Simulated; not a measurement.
## La2Co2Se2O3: the g tensor from first principles

Wanted: g, the zero-field splitting and the hyperfine couplings of La2Co2Se2O3.

Calculated with an electronic-structure code; DFT, PBE+U, plane-wave PAW, PAW set soft_2, collinear spin, scalar-relativistic.

In doubt: on Fe and Co compounds r2SCAN can change the orbital order between nearby geometries, unless the shell is half filled (in some of the runs), which bears on forces and vibrations.

## Step 1: The starting structure

Symmetry: I4/mmm, No. 139, tetragonal system. The conventional cell has a = 4.061 Å, b = 4.061 Å, c = 18.384 Å, α = 90.00°, β = 90.00°, γ = 90.00°. Nearest to La lie 4 O at 2.37 Å and 4 Se at 3.30 Å. Nearest to Se lie 4 Co at 2.68 Å and 4 La at 3.30 Å. Nearest to Co lie 2 O at 2.03 Å and 4 Se at 2.68 Å. Nearest to O lie 4 Co at 2.03 Å. Nearest to O lie 4 La at 2.37 Å. Farther neighbours and most contacts between anions are not listed.

Coordinates:

```cif
data_structure
_symmetry_space_group_name_H-M 'P 1'
_symmetry_Int_Tables_number 1
_cell_length_a 9.6302
_cell_length_b 9.6302
_cell_length_c 9.6302
_cell_angle_alpha 155.656
_cell_angle_beta 155.656
_cell_angle_gamma 34.697
_cell_volume 151.59
loop_
_atom_site_label
_atom_site_type_symbol
_atom_site_fract_x
_atom_site_fract_y
_atom_site_fract_z
_atom_site_occupancy
La1 La 0.31656 0.31656 0.00000 1
La2 La 0.68344 0.68344 0.00000 1
Se3 Se 0.90484 0.90484 0.00000 1
Se4 Se 0.09516 0.09516 0.00000 1
Co5 Co 0.50000 0.00000 0.50000 1
Co6 Co 0.00000 0.50000 0.50000 1
O7 O 0.50000 0.50000 0.00000 1
O8 O 0.75000 0.25000 0.50000 1
O9 O 0.25000 0.75000 0.50000 1
```

The structure is an entry of the Crystallography Open Database.

The 2 Co moments of the cell that is run start parallel. In a paramagnet exchange averages the ions' tensors into one line, which the cell's tensor stands for; it tells nothing where the spins pair up instead.

## Step 2: The main run

One collinear run gives the spin density, also at the nuclei; a second pass then couples the two spin channels by spin-orbit coupling for several directions of the moment, which gives orbital moments and direction energies. U = 4 eV on Co is meant to offset the tendency of semilocal functionals to spread the spin.

input.yaml reads:

```yaml
crystal:
  lattice:
    - [-2.03048, 2.03048, 9.19215]
    - [2.03048, -2.03048, 9.19215]
    - [2.03048, 2.03048, -9.19215]
  atoms:
    - { symbol: La, position: [0.31656, 0.31656, 0.0] }
    - { symbol: La, position: [0.68344, 0.68344, 0.0] }
    - { symbol: Se, position: [0.90484, 0.90484, 0.0] }
    - { symbol: Se, position: [0.09516, 0.09516, 0.0] }
    - { symbol: Co, position: [0.5, 0.0, 0.5], spin: 3.0 }
    - { symbol: Co, position: [0.0, 0.5, 0.5], spin: 3.0 }
    - { symbol: O, position: [0.5, 0.5, 0.0] }
    - { symbol: O, position: [0.75, 0.25, 0.5] }
    - { symbol: O, position: [0.25, 0.75, 0.5] }
magnetization:
  spin_polarized: true
kpoints:
  mp_grid: { grid: [6, 6, 6] }
scf:
  lower_state_search: "off"
  occupations: { method: fermi_dirac, width: 0.01 }
hamiltonian:
  xc: pbe
  hubbard: [{ species: Co, l: d, u_eff: 4 }]
output:
  efg:
    contact_densities: true
    quadrupole_moments_barn: { La: 0.206, Co: 0.42, O: -0.02558 }
  forces: true
  eigenstates:
    nscf_kmesh: { grid: [6, 6, 6] }
    top_band: c74
    magnetocrystalline_anisotropy:
      directions:
# [... lines on directions and stored grids left out ...]
```

On the command line:

```
dft run input.yaml --threads 2 --pin off --max-ram 5120MiB --backend cpu --events-out ev --progress --plain --runs-dir out
```

Numbers of over 12 decimals in the logs are rounded to 6 here.

What it wrote:

```text
basis.fft_grid_basis auto: the FFT boxes are laid along the combinations [[1, -1, 0], [0, 1, 0], [1, 0, 1]] of the cell's own vectors, 5.743, 9.630 and 4.061 Å long. The dense box has 40×72×30 points. Along the cell's own vectors, as sized, it would have 72×72×72, 4.32 times as many. Of the 16 symmetry operations that the crystal satisfies within crystal.symmetry.tolerance (time reversal apart; of a slab, those that  [...]
[...]
La: output.efg is read without spin–orbit coupling, which moves field gradients at and beside such atoms by some per cent and up to a factor of two; PAW files take it under magnetization.noncollinear and magnetization.spin_orbit
Engine: dft, x86_64-unknown-linux-gnu
Pseudopotentials: kind: paw
Pseudopotential: La, paw, valence charge 11, recommended cutoff 420 eV (normal), La.paw
Pseudopotential: Se, paw, valence charge 16, recommended cutoff 420 eV (normal), Se.paw
Pseudopotential: Co, paw, valence charge 17, recommended cutoff 420 eV (normal), Co.paw
Pseudopotential: O, paw, valence charge 6, recommended cutoff 420 eV (normal), O.paw
Functional definition: PBE
  parameter kappa = 0.804
  parameter beta = 0.066725
  exchange = pbe_x(kappa = kappa, mu = beta*pi^2/3)
  correlation = pbe_c(beta = beta)
Crystal: 9 atoms, lattice volume = 151.591 Å³
Basis set: ecut = 420 eV, 2955 PW (Γ), FFT grids on a1−a2, a2, a1+a3, exchange–correlation on 80×144×60 points (8 copies of the dense FFT grid, shifted against one another)
Bands: 68, of which v1, the nominal top of the filled ones, is band 53 counted from 1 (52 counted from 0)
Symmetry: 16 space group operations
Space group: I4/mmm (ITA 139), of the structure as read, at distance tolerance 5.3e-5 Å
Magnetic group: BNS 139.531 (UNI 1191), of the structure as read, at distance tolerance 5.3e-5 Å
k-points: 30 of 216
Non-local potential: La, projectors of the file, l = 0: 3, l = 1: 2, l = 2: 2, l = 3: 3
Non-local potential: Se, projectors of the file, l = 0: 2, l = 1: 2, l = 2: 3, l = 3: 1
Non-local potential: Co, projectors of the file, l = 0: 3, l = 1: 2, l = 2: 3, l = 3: 1
Non-local potential: O, projectors of the file, l = 0: 2, l = 1: 2, l = 2: 1
PAW form: soft (Blöchl's): semilocal exchange-correlation on the pseudo side does not see the compensation charge
PAW one-centre angular grid: La, 590 points (default); XC on 64 Gauss nodes
PAW one-centre angular grid: Se, 590 points (default); XC on 64 Gauss nodes
PAW one-centre angular grid: Co, 590 points (default); XC on 64 Gauss nodes
PAW one-centre angular grid: O, 110 points (default); XC on 64 Gauss nodes
Initial density: superposition of atomic densities (chi_scale 0.1, normalization cell, long waves kept (reshape's long-wave potential 0.20 eV rms))
Starting moments: Σ|m| = 6 μB on 2 of 9 sites
Initial wavefunctions: pseudopotential atomic-orbital guess
Functional: x = pbe(κ = 0.804, μ = 0.219515), c = pbe(β = 0.066725)
SCF iter   1: F=—  HF=-35399.874927 eV  |F-HF|=—  |Δ(HF+E_count)|=         —  Δρ=1.58e-1 (↑4.46e-2 ↓1.58e-1)  dr2=4.73e1  dr2_m=6.99e0  M=3.807 μB ∫|m|=3.869 μB  β_m=0.30  ethr=3.10e-3  ⟨swp⟩=6.6  Hψ=13776  notcnv=0
preconditioner: auto → Kerker (q_TF=auto, 2.570 Å⁻¹)  [metal: Δε(μ)=0.007 eV  Ē_g=9.193 eV  σ=0.010 eV  W_gap=0.18  n_scr=42 (ndim 8)  ℏωp=24.5 eV  f_vac=0.000  D(μ)=16.66/eV (n_scr^D=216)]
spin=Collinear: Kerker preconditioning applied to the charge; magnetization (m = ρ↑ − ρ↓) channel mixes plain (no charge-response kernel on spin).
SCF iter   2: F=—  HF=-35398.342092 eV  |F-HF|=—  |Δ(HF+E_count)|=    1.53e0  Δρ=5.36e-2 (↑4.57e-2 ↓5.36e-2)  dr2=1.07e1  dr2_m=1.88e-1  M=6.055 μB ∫|m|=6.266 μB  β_m=0.30  ethr=3.10e-3  ⟨swp⟩=3.6  Hψ=10345  notcnv=0  defer=309
SCF iter   3: F=—  HF=-35397.868940 eV  |F-HF|=—  |Δ(HF+E_count)|=   4.73e-1  Δρ=2.37e-2 (↑2.34e-2 ↓2.37e-2)  dr2=2.04e0  dr2_m=2.24e-1  M=6.000 μB ∫|m|=6.093 μB  β_m=0.30  ethr=3.10e-3  ⟨swp⟩=2.5  Hψ=6572  notcnv=0  defer=426
Mixer restart at iter 3: flushing history
spin-set hold released at iteration 3 (the charge has settled, or the pull on large starting moments outlasts its swing): the magnetisation degrees of freedom join the quasi-Newton model from the next iteration; the mixer history was flushed
SCF iter   4: F=—  HF=-35398.249972 eV  |F-HF|=—  |Δ(HF+E_count)|=   3.81e-1  Δρ=1.94e-2 (↑1.40e-2 ↓1.94e-2)  dr2=1.12e0  dr2_m=1.82e-1  M=6.000 μB ∫|m|=6.087 μB  β_m=0.63  ethr=1.93e-3  ⟨swp⟩=2.2  Hψ=5250  notcnv=0  defer=446
SCF iter   5: F=—  HF=-35399.198376 eV  |F-HF|=—  |Δ(HF+E_count)|=   9.48e-1  Δρ=2.47e-2 (↑1.30e-2 ↓2.47e-2)  dr2=1.58e0  dr2_m=9.90e-2  M=6.000 μB ∫|m|=6.106 μB  β_m=0.57  ethr=1.06e-3  ⟨swp⟩=3.1  Hψ=6699  notcnv=0  defer=485
SCF iter   6: F=—  HF=-35399.351337 eV  |F-HF|=—  |Δ(HF+E_count)|=   1.53e-1  Δρ=1.45e-2 (↑2.07e-3 ↓1.45e-2)  dr2=4.20e-1  dr2_m=7.66e-2  M=6.000 μB ∫|m|=6.100 μB  β_m=0.79  ethr=1.06e-3  ⟨swp⟩=3.2  Hψ=7022  notcnv=0  defer=508
SCF iter   7: F=—  HF=-35399.516640 eV  |F-HF|=—  |Δ(HF+E_count)|=   1.65e-1  Δρ=5.30e-3 (↑2.57e-3 ↓5.30e-3)  dr2=1.27e-1  dr2_m=1.09e-2  M=6.000 μB ∫|m|=6.077 μB  β_m=0.89  ethr=3.96e-4  ⟨swp⟩=2.9  Hψ=6644  notcnv=0  defer=531
SCF iter   8: F=—  HF=-35399.587517 eV  |F-HF|=—  |Δ(HF+E_count)|=   7.09e-2  Δρ=8.29e-3 (↑2.36e-3 ↓8.29e-3)  dr2=6.59e-2  dr2_m=1.93e-2  M=6.000 μB ∫|m|=6.057 μB  β_m=0.95  ethr=1.19e-4  ⟨swp⟩=4.3  Hψ=7808  notcnv=0  defer=536
SCF iter   9: F=—  HF=-35399.600452 eV  |F-HF|=—  |Δ(HF+E_count)|=   1.29e-2  Δρ=2.82e-3 (↑1.51e-3 ↓2.82e-3)  dr2=2.29e-2  dr2_m=2.13e-3  M=6.000 μB ∫|m|=6.061 μB  β_m=0.97  ethr=6.22e-5  ⟨swp⟩=2.8  Hψ=6602  notcnv=0  defer=541
[...]
SCF iter  15: F=—  HF=-35399.600250 eV  |F-HF|=—  |Δ(HF+E_count)|=   5.35e-5  Δρ=5.13e-5 (↑2.37e-5 ↓5.13e-5)  dr2=1.12e-5  dr2_m=7.72e-7  M=6.000 μB ∫|m|=6.061 μB  β_m=0.88  ethr=2.13e-7  ⟨swp⟩=2.1  Hψ=5095  notcnv=0  defer=541
SCF iter  16: F=—  HF=-35399.600466 eV  |F-HF|=—  |Δ(HF+E_count)|=   2.16e-4  Δρ=3.86e-5 (↑2.33e-5 ↓3.86e-5)  dr2=5.47e-6  dr2_m=1.58e-7  M=6.000 μB ∫|m|=6.061 μB  β_m=0.94  ethr=1.06e-8  ⟨swp⟩=2.1  Hψ=6990  notcnv=0  defer=541
SCF iter  17: F=—  HF=-35399.600465 eV  |F-HF|=—  |Δ(HF+E_count)|=   5.52e-7  Δρ=3.42e-6 (↑3.42e-6 ↓2.79e-6)  dr2=1.27e-7  dr2_m=1.65e-9  M=6.000 μB ∫|m|=6.061 μB  β_m=0.97  ethr=5.16e-9  ⟨swp⟩=2.0  Hψ=4845  notcnv=0  defer=541
iter 18 met the thresholds in force, and the SCF goes on: an eigenvalue changes by 0.72 meV, over its tolerance of 0.50 meV (output.eigenvalues, Limitations)
SCF iter  18: F=-35399.600465 eV  HF=-35399.600465 eV  |F-HF|=5.28e-8  |Δ(HF+E_count)|=   1.92e-8  Δρ=4.81e-6 (↑2.92e-6 ↓4.81e-6)  dr2=7.30e-8  dr2_m=1.70e-9  M=6.000 μB ∫|m|=6.061 μB  β_m=0.98  ethr=9.43e-11  ⟨swp⟩=16.9  Hψ=32653  notcnv=0
iter 19 met the thresholds in force, and the SCF goes on: an eigenvalue changes by 0.12 meV, over its tolerance of 0.07 meV (output.eigenvalues, Limitations)
SCF iter  19: F=-35399.600465 eV  HF=-35399.600465 eV  |F-HF|=1.10e-8  |Δ(HF+E_count)|=   7.56e-9  Δρ=1.66e-6 (↑1.65e-6 ↓1.66e-6)  dr2=1.46e-8  dr2_m=4.93e-11  M=6.000 μB ∫|m|=6.061 μB  β_m=1.00  ethr=6.89e-11  ⟨swp⟩=6.0  Hψ=23895  notcnv=0
Mixer restart at iter 19: flushing history
SCF iter  20: F=-35399.600465 eV  HF=-35399.600465 eV  |F-HF|=1.47e-7  |Δ(HF+E_count)|=   2.83e-8  Δρ=4.75e-6 (↑4.66e-6 ↓4.75e-6)  dr2=1.56e-7  dr2_m=1.70e-10  M=6.000 μB ∫|m|=6.061 μB  β_m=1.00  ethr=1.37e-11  ⟨swp⟩=3.0  Hψ=6231  notcnv=0  κ⁻¹=1.0e0(r=1)
SCF iter  21: F=-35399.600465 eV  HF=-35399.600465 eV  |F-HF|=7.32e-9  |Δ(HF+E_count)|=   2.90e-8  Δρ=7.60e-7 (↑4.01e-7 ↓7.60e-7)  dr2=7.93e-9  dr2_m=7.66e-11  M=6.000 μB ∫|m|=6.061 μB  ethr=1.37e-11  ⟨swp⟩=5.8  Hψ=23317  notcnv=0
SCF 1 converged in 21 iterations: F = -35399.600465 eV  dr2 = 7.93e-9
  greatest PAW one-centre occupation: 1.003 electrons in one spin orbital (limit 2), on the Co atom at site 5 (counted from 0), in its partial waves of l = 1
NSCF: frozen V_eff on 30 k-points
Magnetocrystalline anisotropy: 0 of 30 k-points coupled
Magnetocrystalline anisotropy: 30 of 30 k-points coupled
SCF converged after 21 iterations
an eigenvalue changed by more than its tolerance at an iteration that met the thresholds in force, so the SCF went on 2 times, its first undamped step at iteration 19: the last check found none over its tolerance
Magnetization: 6.0000 μB (56.0000 up, 50.0000 down)
Absolute magnetization: 6.0419 μB (∫|ρ↑−ρ↓|, with the PAW one-centre terms)
Spin contamination: 0.0143 ħ² per cell (⟨S²⟩ above its minimum at these occupations)
Per-site moments (μB) at R_I (Å): [(0.014801, 0.977911), (0.014801, 0.977911), (0.144463, 1.105579), (0.144463, 1.105579), (2.449000, 0.837573), (2.449000, 0.837573), (0.158091, 0.837573), (0.010630, 0.977911), (0.010630, 0.977911)]
Free energy (F): -35399.600465 eV
Harris-Foulkes:  -35399.600465 eV  (|F-HF|=7.32e-9)
Internal energy: -35399.600465 eV  (E = F + TS)
E sigma→0 (E₀):  -35399.600465 eV
Fermi energy:    11.443840 eV
[...]
--- Forces (eV/Å), atoms counted from 1 ---
  atom   1  La     0.00000000    -0.00000000     0.12234060
  atom   2  La     0.00000000    -0.00000000    -0.12234060
  atom   3  Se     0.00000000     0.00000000    -0.28010976
  atom   4  Se     0.00000000     0.00000000     0.28010976
  atom   5  Co     0.00000000     0.00000000     0.00000000
  atom   6  Co     0.00000000     0.00000000     0.00000000
  atom   7  O      0.00000000     0.00000000     0.00000000
  atom   8  O      0.00000000     0.00000000     0.00000000
  atom   9  O      0.00000000    -0.00000000     0.00000000
  max |Σ_I F_I| component: 3.25e-19 eV/Å
--- PAW observables at the nuclei: V_zz in 10²¹ V/m², potentials from the cell's mean, atoms counted from 1 ---
[...]
atom   2  La V_zz =    +7.939938   η = 0.0000   by run symmetry: allowed   C_q = +39.5493 MHz
            electrostatic potential = -9877.113408 V   contact ρ = 2247073.822607 e/Å³   contact ρ_s (e/Å³): all electrons +0.463729, valence +0.491815
  atom   3  Se V_zz =    -4.500152   η = 0.0000   by run symmetry: allowed
            electrostatic potential = -4714.896816 V   contact ρ = 262875.078085 e/Å³   contact ρ_s (e/Å³): all electrons +2.951510, valence +2.661152
  atom   4  Se V_zz =    -4.500152   η = 0.0000   by run symmetry: allowed
            electrostatic potential = -4714.896816 V   contact ρ = 262875.078085 e/Å³   contact ρ_s (e/Å³): all electrons +2.951510, valence +2.661152
  atom   5  Co V_zz =   -10.368272   η = 0.6200   by run symmetry: allowed   C_q = -105.2956 MHz
            electrostatic potential = -3386.471470 V   contact ρ = 114677.661287 e/Å³   contact ρ_s (e/Å³): all electrons -1.661814, valence +4.932664
  atom   6  Co V_zz =   -10.368272   η = 0.6200   by run symmetry: allowed   C_q = -105.2956 MHz
            electrostatic potential = -3386.471470 V   contact ρ = 114677.661287 e/Å³   contact ρ_s (e/Å³): all electrons -1.661814, valence +4.932664
  atom   7  O  V_zz =    -9.138564   η = 0.0000   by run symmetry: allowed   C_q = +5.6524 MHz
            electrostatic potential = -627.578431 V   contact ρ = 2157.284174 e/Å³   contact ρ_s (e/Å³): all electrons +1.775410, valence +1.979415
[...]
--- Band table (eV; the first three rows and the last of 60) ---
[...]
Occupation matrices written to <dir>
```

Elapsed: 5.1 min, on 2 threads of Intel Xeon Platinum 8259CL at 2.50GHz (Skylake/Cascade Lake), shared host; peak memory 1.4 GiB.

The cell carries 6.00 μB, S = 3/2 on each ion. Co (atom 6) has 2 O at 2.03 Å round it and 2.45 μB in its sphere.

Energies and orbital moments by direction:

```tsv
direction	energy (meV)	orbital moment (μB)	on atom 6 (μB)
[1 0 0]	0.0000	0.4167	0.1433
[0 1 0]	0.0000	0.4167	0.2691
[0 0 1]	4.5945	0.3417	0.1706
[1 1 0]	-0.0353	0.4169	0.2063
[1 0 1]	2.2493	0.3790	0.1569
[0 1 1]	2.2493	0.3790	0.2196
[1 1 1]	1.4732	0.3916	0.1943
```

With g(n) = 2.0023 + L(n)/S, L and S summed over the cell's ions (S = 3), fitted to a symmetric tensor and averaged over the point group, the principal values are:

```tsv
g	axis x	axis y	axis z
2.1162	0.00	0.00	1.00
2.1412	0.00	1.00	0.00
2.1412	1.00	0.00	0.00
```

One ion alone (atom 6, its own sphere) gives 2.098, 2.116, 2.182. The cell's tensor averages over ions whose axes differ and adds the ligands' share.

The direction energies per ion, fitted to a tensor and divided by S(S − 1/2), give D = +12.4 cm⁻¹ (+370 GHz).

Isotropic hyperfine couplings from the spin density at the nuclei:

```tsv
atom	nucleus	atoms with this value	A_iso (MHz)
3	⁷⁷Se	2	124.7
5	⁵⁹Co	2	-86.7
7	¹⁷O	1	-53.1
1	¹³⁹La	2	14.6
8	¹⁷O	2	-1.0
```

The ion's own value rests on core polarisation and comes out too small in this program at this level.

## Step 3: Cost against result

No level is known beforehand to be right for these quantities, so numerical settings are varied. Also left out: PBE, PBE+U Co 2 eV and r2SCAN, where the gap closes (under 0.06 eV), so that a single-ion reading fails.

Times are on 2 threads of Intel Xeon Platinum 8259CL at 2.50GHz (Skylake/Cascade Lake), shared host.

```tsv
run	mesh	time	moment (μB)	g₁	g₂	g₃	D (MHz)	A_iso ⁵⁹Co (MHz)	A_iso ⁷⁷Se (MHz)
PBE+U Co 4 eV	6×6×6	5.1 min	3.00	2.1162	2.1412	2.1412	3.7e5	-86.7	124.7
PBE+U Co 4 eV, smearing 0.05 eV	6×6×6	4 min	3.00	2.1162	2.1412	2.1412	3.7e5	-86.7	124.7
```

## Step 4: A run with a fault

One setting is now spoilt on purpose, to see whether the program objects and how far the results move.

input.yaml: that of step 2 with these lines changed.

```diff
@@ -36 +36,3 @@
 # [... lines on directions and stored grids left out ...]
+basis:
+  ecutwfc: 200
```

What it wrote:

```text
Warning: basis.ecutwfc = 200 eV is below the records' recommended 420 eV, and the density's cutoff is lower with it unless basis.ecutrho_ratio is high enough to keep the records' density cutoff: compare with a run at a higher cutoff
[...]
Crystal: 9 atoms, lattice volume = 151.591 Å³
Basis set: ecut = 200 eV, 985 PW (Γ), FFT grids on a1+a3, a2+a3, a3, exchange–correlation on 40×40×90 points (8 copies of the dense FFT grid, shifted against one another)
Bands: 68, of which v1, the nominal top of the filled ones, is band 53 counted from 1 (52 counted from 0)
Symmetry: 16 space group operations
[...]
k-points: 30 of 216
[...]
Starting moments: Σ|m| = 6 μB on 2 of 9 sites
[...]
atom   1  La     0.00000000     0.00000000    -0.58002020
  atom   2  La     0.00000000     0.00000000     0.58002020
  atom   3  Se     0.00000000    -0.00000000    -0.41392489
  atom   4  Se    -0.00000000     0.00000000     0.41392489
  atom   5  Co     0.00000000     0.00000000     0.00000000
  atom   6  Co     0.00000000     0.00000000     0.00000000
  atom   7  O      0.00000000     0.00000000    -0.00000000
  atom   8  O      0.00000000     0.00000000     0.00000000
  atom   9  O      0.00000000     0.00000000     0.00000000
  max |Σ_I F_I| component: 2.78e-16 eV/Å
[...]
atom   3  Se V_zz =    -3.517079   η = 0.0000   by run symmetry: allowed
[...]
atom   4  Se V_zz =    -3.517079   η = 0.0000   by run symmetry: allowed
[...]
atom   6  Co V_zz =    -9.060205   η = 0.5708   by run symmetry: allowed   C_q = -92.0114 MHz
[...]
--- Band table (eV; the first three rows and the last of 60) ---
[...]
Occupation matrices written to <dir>
[key lines of the parts left out:]
SCF converged after 16 iterations
Magnetization: 5.7071 μB (55.8535 up, 50.1465 down)
Free energy (F): -35329.862530 eV
Fermi energy:    10.984859 eV
```

Wall time 3.5 min (2 threads); peak memory 0.77 GiB.

The run ends with a warning (cutoff below recommended, filled band counts differ across k points, gradients without spin orbit), and it is unsound (the cutoff lies far under what the files want): the cell's moment is 5.71 μB where the sound run has 6.00, g averages 2.1344 against 2.1329 and A_iso on Co (atom 6) is -97.3 MHz against -86.7. The fix: keep the cutoff that the datasets recommend.

## Step 5: Outcome

```yaml
spin: S = 3/2 on Co (as for Co²⁺ high-spin d⁷), 2 O at 2.03 Å
g: ⊥ 2.1412, ∥ 2.1162
d: +12.4 cm⁻¹ (+370 GHz)
a_iso_on_se_atom_3: 124.7 MHz (⁷⁷Se)
a_iso_on_co_atom_5: -86.7 MHz (⁵⁹Co)
a_iso_on_o_atom_7: -53.1 MHz (¹⁷O)
a_iso_on_la_atom_1: 14.6 MHz (¹³⁹La)
```

As a paramagnet of local spins, La2Co2Se2O3 has S = 3/2 on each ion and g = ⊥ 2.1412, ∥ 2.1162, with D = +12.4 cm⁻¹ (+370 GHz) (PBE+U Co 4 eV); the run puts the contact coupling on Co at -87 MHz. The shift is positive: in a shell more than half full the orbital moment adds to the spin. D > 0: the spin prefers the plane across the main axis. The run with smearing 0.05 eV moves g by 0.0001. Orbital moments are counted in the atomic spheres alone, and such calculations usually give late ions like this one too small a g shift. The contact coupling of a d ion comes from core polarisation, which the runs underestimate, at times by more than half, by the functional and perhaps by the program's treatment of the core; the orbital part of the hyperfine coupling isn't included. Contact couplings are scalar-relativistic, without spin-orbit terms, which matters on the heavy nuclei. The parallel pattern is a device, not a claim about the crystal's order. In it the couplings also hold the fields sent by neighbouring ions, which cancel in part in other patterns, so they aren't those of a dilute ion. In a concentrated magnet the direction energies also hold anisotropic exchange.

[Logs are printed without paths, hosts, clocks, repeated set-up lines and the standing remarks that a program may print on its own settings, such as how far it seeks lower states.]

[Hosts, paths, dates, database ids (printed as entryN), source tags and the programs' standing remarks are cut or masked in the printed files.]

[A later check with an all-electron program, on Mn²⁺ in one crystal, gave about the same coupling, so for Mn the shortfall against experiment is probably not the program's treatment of the core; other ions were not checked so.]
